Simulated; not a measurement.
# Magnetic state of VBr3 from several starts, part 2 of 2

Aim: find out whether VBr3 carries moments, and which collinear order costs least.

Plane-wave spin-polarised DFT; first run at PBE with U = 3.2 eV on V d; each input names its own settings.

So far. Step 2 (Start 1: ferro ++): The run ends ferromagnetic, with moments up to 1.91 μB.

## 3. Order 2, typed as antiferro +−

Level of this step: PBE with U = 3.2 eV on V d; plane-wave spin-polarised DFT, collinear, PAW, self-consistent single point; PAW set soft_1.

Now an order with opposed moments, at the same cutoff and smearing.

The shells start from the occupation matrices of the lowest run so far, in the hope that the orders share one orbital state.

The input, input.yaml:

```yaml
crystal:
  lattice:
    - [9.9426835991, 0.0, 0.0]
    - [-4.9713417996, 8.6106165786, 0.0]
    - [0.0, 0.0, 3.363495]
  atoms:
    - { symbol: V, position: [0.66666667, 0.33333333, 0.25], spin: 2.0 }
    - { symbol: V, position: [0.33333333, 0.66666667, 0.75], spin: -2.0 }
    - { symbol: Br, position: [0.44195, 0.220975, 0.75] }
    - { symbol: Br, position: [0.779025, 0.220975, 0.75] }
    - { symbol: Br, position: [0.779025, 0.55805, 0.75] }
    - { symbol: Br, position: [0.55805, 0.779025, 0.25] }
    - { symbol: Br, position: [0.220975, 0.779025, 0.25] }
    - { symbol: Br, position: [0.220975, 0.44195, 0.25] }
magnetization:
  spin_polarized: true
kpoints:
  mp_grid: { grid: [4, 4, 8] }
hamiltonian:
  xc: pbe
  hubbard:
    occupation_matrices:
      a0_more:
        matrix:
          - [0.9947, 0.0, 0.0, -0.0013, -0.0003]
          - [0.0, 0.3243, 0.0003, 0.0, 0.0]
          - [0.0, 0.0003, 0.3261, 0.0, 0.0]
          - [-0.0013, 0.0, 0.0, 0.2088, -0.1989]
          - [-0.0003, 0.0, 0.0, -0.1989, 0.9435]
      a0_less:
        matrix:
          - [0.0483, 0.0, 0.0, -0.0002, 0.0001]
          - [0.0, 0.208, 0.0006, 0.0, 0.0]
          - [0.0, 0.0006, 0.2104, 0.0, 0.0]
          - [-0.0002, 0.0, 0.0, 0.0969, 0.0045]
          - [0.0001, 0.0, 0.0, 0.0045, 0.0803]
      a1_more:
        matrix:
          - [0.9947, 0.0, 0.0, 0.0003, -0.0013]
          - [0.0, 0.326, -0.0006, 0.0, 0.0]
          - [0.0, -0.0006, 0.3244, 0.0, 0.0]
          - [0.0003, 0.0, 0.0, 0.9321, 0.2186]
          - [-0.0013, 0.0, 0.0, 0.2186, 0.2202]
      a1_less:
        matrix:
          - [0.0483, 0.0, 0.0, 0.0002, -0.0001]
          - [0.0, 0.2103, -0.0008, 0.0, 0.0]
          - [0.0, -0.0008, 0.2081, 0.0, 0.0]
          - [0.0002, 0.0, 0.0, 0.0805, -0.0049]
          - [-0.0001, 0.0, 0.0, -0.0049, 0.0967]
    sites:
      - { site: 0, l: d, u_eff: 3.2, starting_ns: [{ spin: up, occupation_matrix: a0_more }, { spin: down, occupation_matrix: a0_less }] }
      - { site: 1, l: d, u_eff: 3.2, starting_ns: [{ spin: up, occupation_matrix: a1_less }, { spin: down, occupation_matrix: a1_more }] }
    projectors: ortho-atomic
  pseudopotentials: { kind: paw, paw: { folder: soft_1 } }
scf:
  occupations: { method: fermi_dirac, width: 0.05 }
  lower_state_search: "off"
checkpoint:
  write: ground.run
  compress: false
  write_wavefunctions: false
  write_every: 100000
```

On the command line:

```
> dft run input.yaml --threads 4 --pin off --max-ram 15360MiB --backend cpu --events-out ev --progress --plain --runs-dir out
```

Numbers of over 12 decimals in the logs are rounded to 6 here.

Output:

```text
Warning: crystal.symmetry: narrowed to the stabiliser of the occupation matrices — unitary ops 12 → 2, anti-unitary 12 → 0; lowered by the specified shells (site 0, l: d), (site 1, l: d); largest admitted image defect 1.3e-15, smallest excluded 9.3e-5 — at a rounding scale rather than a splitting's, so precision (not physics) most likely lowered the group: (i) a fixed point transcribed at too few decimals — re-emit the block at full precision (to 7 decimals or more, rounded to nearest) from a symmetrised source (a converged report's `n_mat` / `n_mat_spinor`) (of a frozen-density pass: in the run whose state it reads); [rest of the remark cut]
[...]
Crystal: 8 atoms, lattice volume = 287.958 Å³
Basis set: ecut = 420 eV, 5663 PW (Γ)
Bands: 44, of which v1, the nominal top of the filled ones, is band 34 counted from 1 (33 counted from 0)
Symmetry: 2 space group operations
k-points: 50 of 128 (time reversal used)
[...]
Starting moments: Σ|m| = 4 μB on 2 of 8 sites
[...]
SCF iter   1: F=—  HF=-22529.327688 eV  |F-HF|=—  |Δ(HF+E_count)|=         —  Δρ=4.36e-2 (↑4.36e-2 ↓4.36e-2)  dr2=4.38e1  dr2_m=7.00e-1  M=-0.000 μB ∫|m|=5.859 μB  β_m=1.00  ethr=3.10e-3  ⟨swp⟩=7.6  Hψ=18113  notcnv=0  defer=4
[...]
SCF iter  15: F=-22526.368197 eV  HF=-22526.368197 eV  |F-HF|=1.05e-7  |Δ(HF+E_count)|=   2.41e-7  Δρ=3.34e-6 (↑3.34e-6 ↓1.09e-6)  dr2=9.67e-8  dr2_m=7.77e-9  M=0.000 μB ∫|m|=4.833 μB  ethr=1.47e-10  ⟨swp⟩=1.0  Hψ=11915  notcnv=0
SCF 1 converged in 15 iterations: F = -22526.368197 eV  dr2 = 9.67e-8
[...]
SCF converged after 15 iterations
Magnetization: 0.0000 μB (34.0000 up, 34.0000 down)
Absolute magnetization: 4.8281 μB (∫|ρ↑−ρ↓|, with the PAW one-centre terms)
[...]
Per-site moments (μB) at R_I (Å): [(1.907062, 1.057506), (-1.907045, 1.057506), (-0.050034, 1.057506), (-0.048709, 1.057506), (-0.050450, 1.057506), (0.050032, 1.057506), (0.050447, 1.057506), (0.048705, 1.057506)]
Free energy (F): -22526.368197 eV
[...]
Internal energy: -22526.368197 eV  (E = F + TS)
E sigma→0 (E₀):  -22526.368197 eV
Entropy (-TS):   -0.000000 eV (-0.000 meV/atom)
Fermi energy:    2.291552 eV
[...]
--- Specified on-site occupations, and those of the state reported ---
  electrons in the specified blocks: 6.8826 specified, 6.8821 found
  site 1 (l=d) ↓: largest change of an orbital's occupation 0.0012; electrons 2.7974 specified, 2.7965 found; spectral distance 0.0012
  site 0 (l=d) ↑: largest change of an orbital's occupation 0.0012; electrons 2.7974 specified, 2.7966 found; spectral distance 0.0012
[...]
Occupation matrices written to <dir>
```

It took 44 s on 4 threads of Arm Neoverse V1, shared host; peak memory 1.3 GiB; 2.9 min of CPU time.

Site moment by atom:

```
atom  site moment (μB)
  V1              1.91
  V2             -1.91
 Br3             -0.05
 Br4             -0.05
 Br5             -0.05
 Br6              0.05
 Br7              0.05
 Br8              0.05
```

The run ends antiferromagnetic, with moments up to 1.91 μB, 0.109 meV an atom above the first run in free energy.

## 4. The states side by side

Lowest of the starts tried; no proof of the ground state. Ranking, by row:

```
 typed order        final state  order kept  energy over the lowest (meV an atom)  energy (meV a magnetic atom)  largest moment (μB)  net moment (μB a cell)  atoms
    ferro ++      ferromagnetic         yes                                     0                             0                1.908                       4      8
antiferro +-  antiferromagnetic         yes                                 0.109                         0.435                1.907                       0      8
```

## 5. Results

* lowest state found: ferromagnetic (typed ferro ++)
* largest site moment in that state: 1.91 μB
* net moment a cell in that state: 4 μB
* next state: antiferromagnetic, 0.435 meV a magnetic atom higher

What this shows: Of the runs that finished, the ferromagnetic state from the start «ferro ++» lies lowest, with moments up to 1.91 μB, 0.43 meV a magnetic atom below the next, an antiferromagnetic state. The two lowest states lie so close that the mesh, the functional or spin–orbit coupling could swap them. The moments on V change by no more than 1 % between the orders, so they keep their size.

To bear in mind: Only 2 distinct end states were reached, which is no proof of the ground state: further patterns and wavevectors are not in the ranking. The cell is a computed entry of a database, at its computed volume; whether it is the phase that this substance takes at low temperature was not checked, so the results belong to this structure alone.

[Logs and program files are shortened in this print: banners, set-up blocks, solver, clock and traceback lines can be left out without a mark of their own.]

[Logs are printed without paths, hosts, clocks, repeated set-up lines and the standing remarks that a program may print on its own settings, such as how far it seeks lower states.]

[Hosts, paths, dates, database ids (printed as entryN), source tags and the programs' standing remarks are cut or masked in the printed files.]

[Where a cell is said to come from a database of computed structures, the database is the Materials Project.]
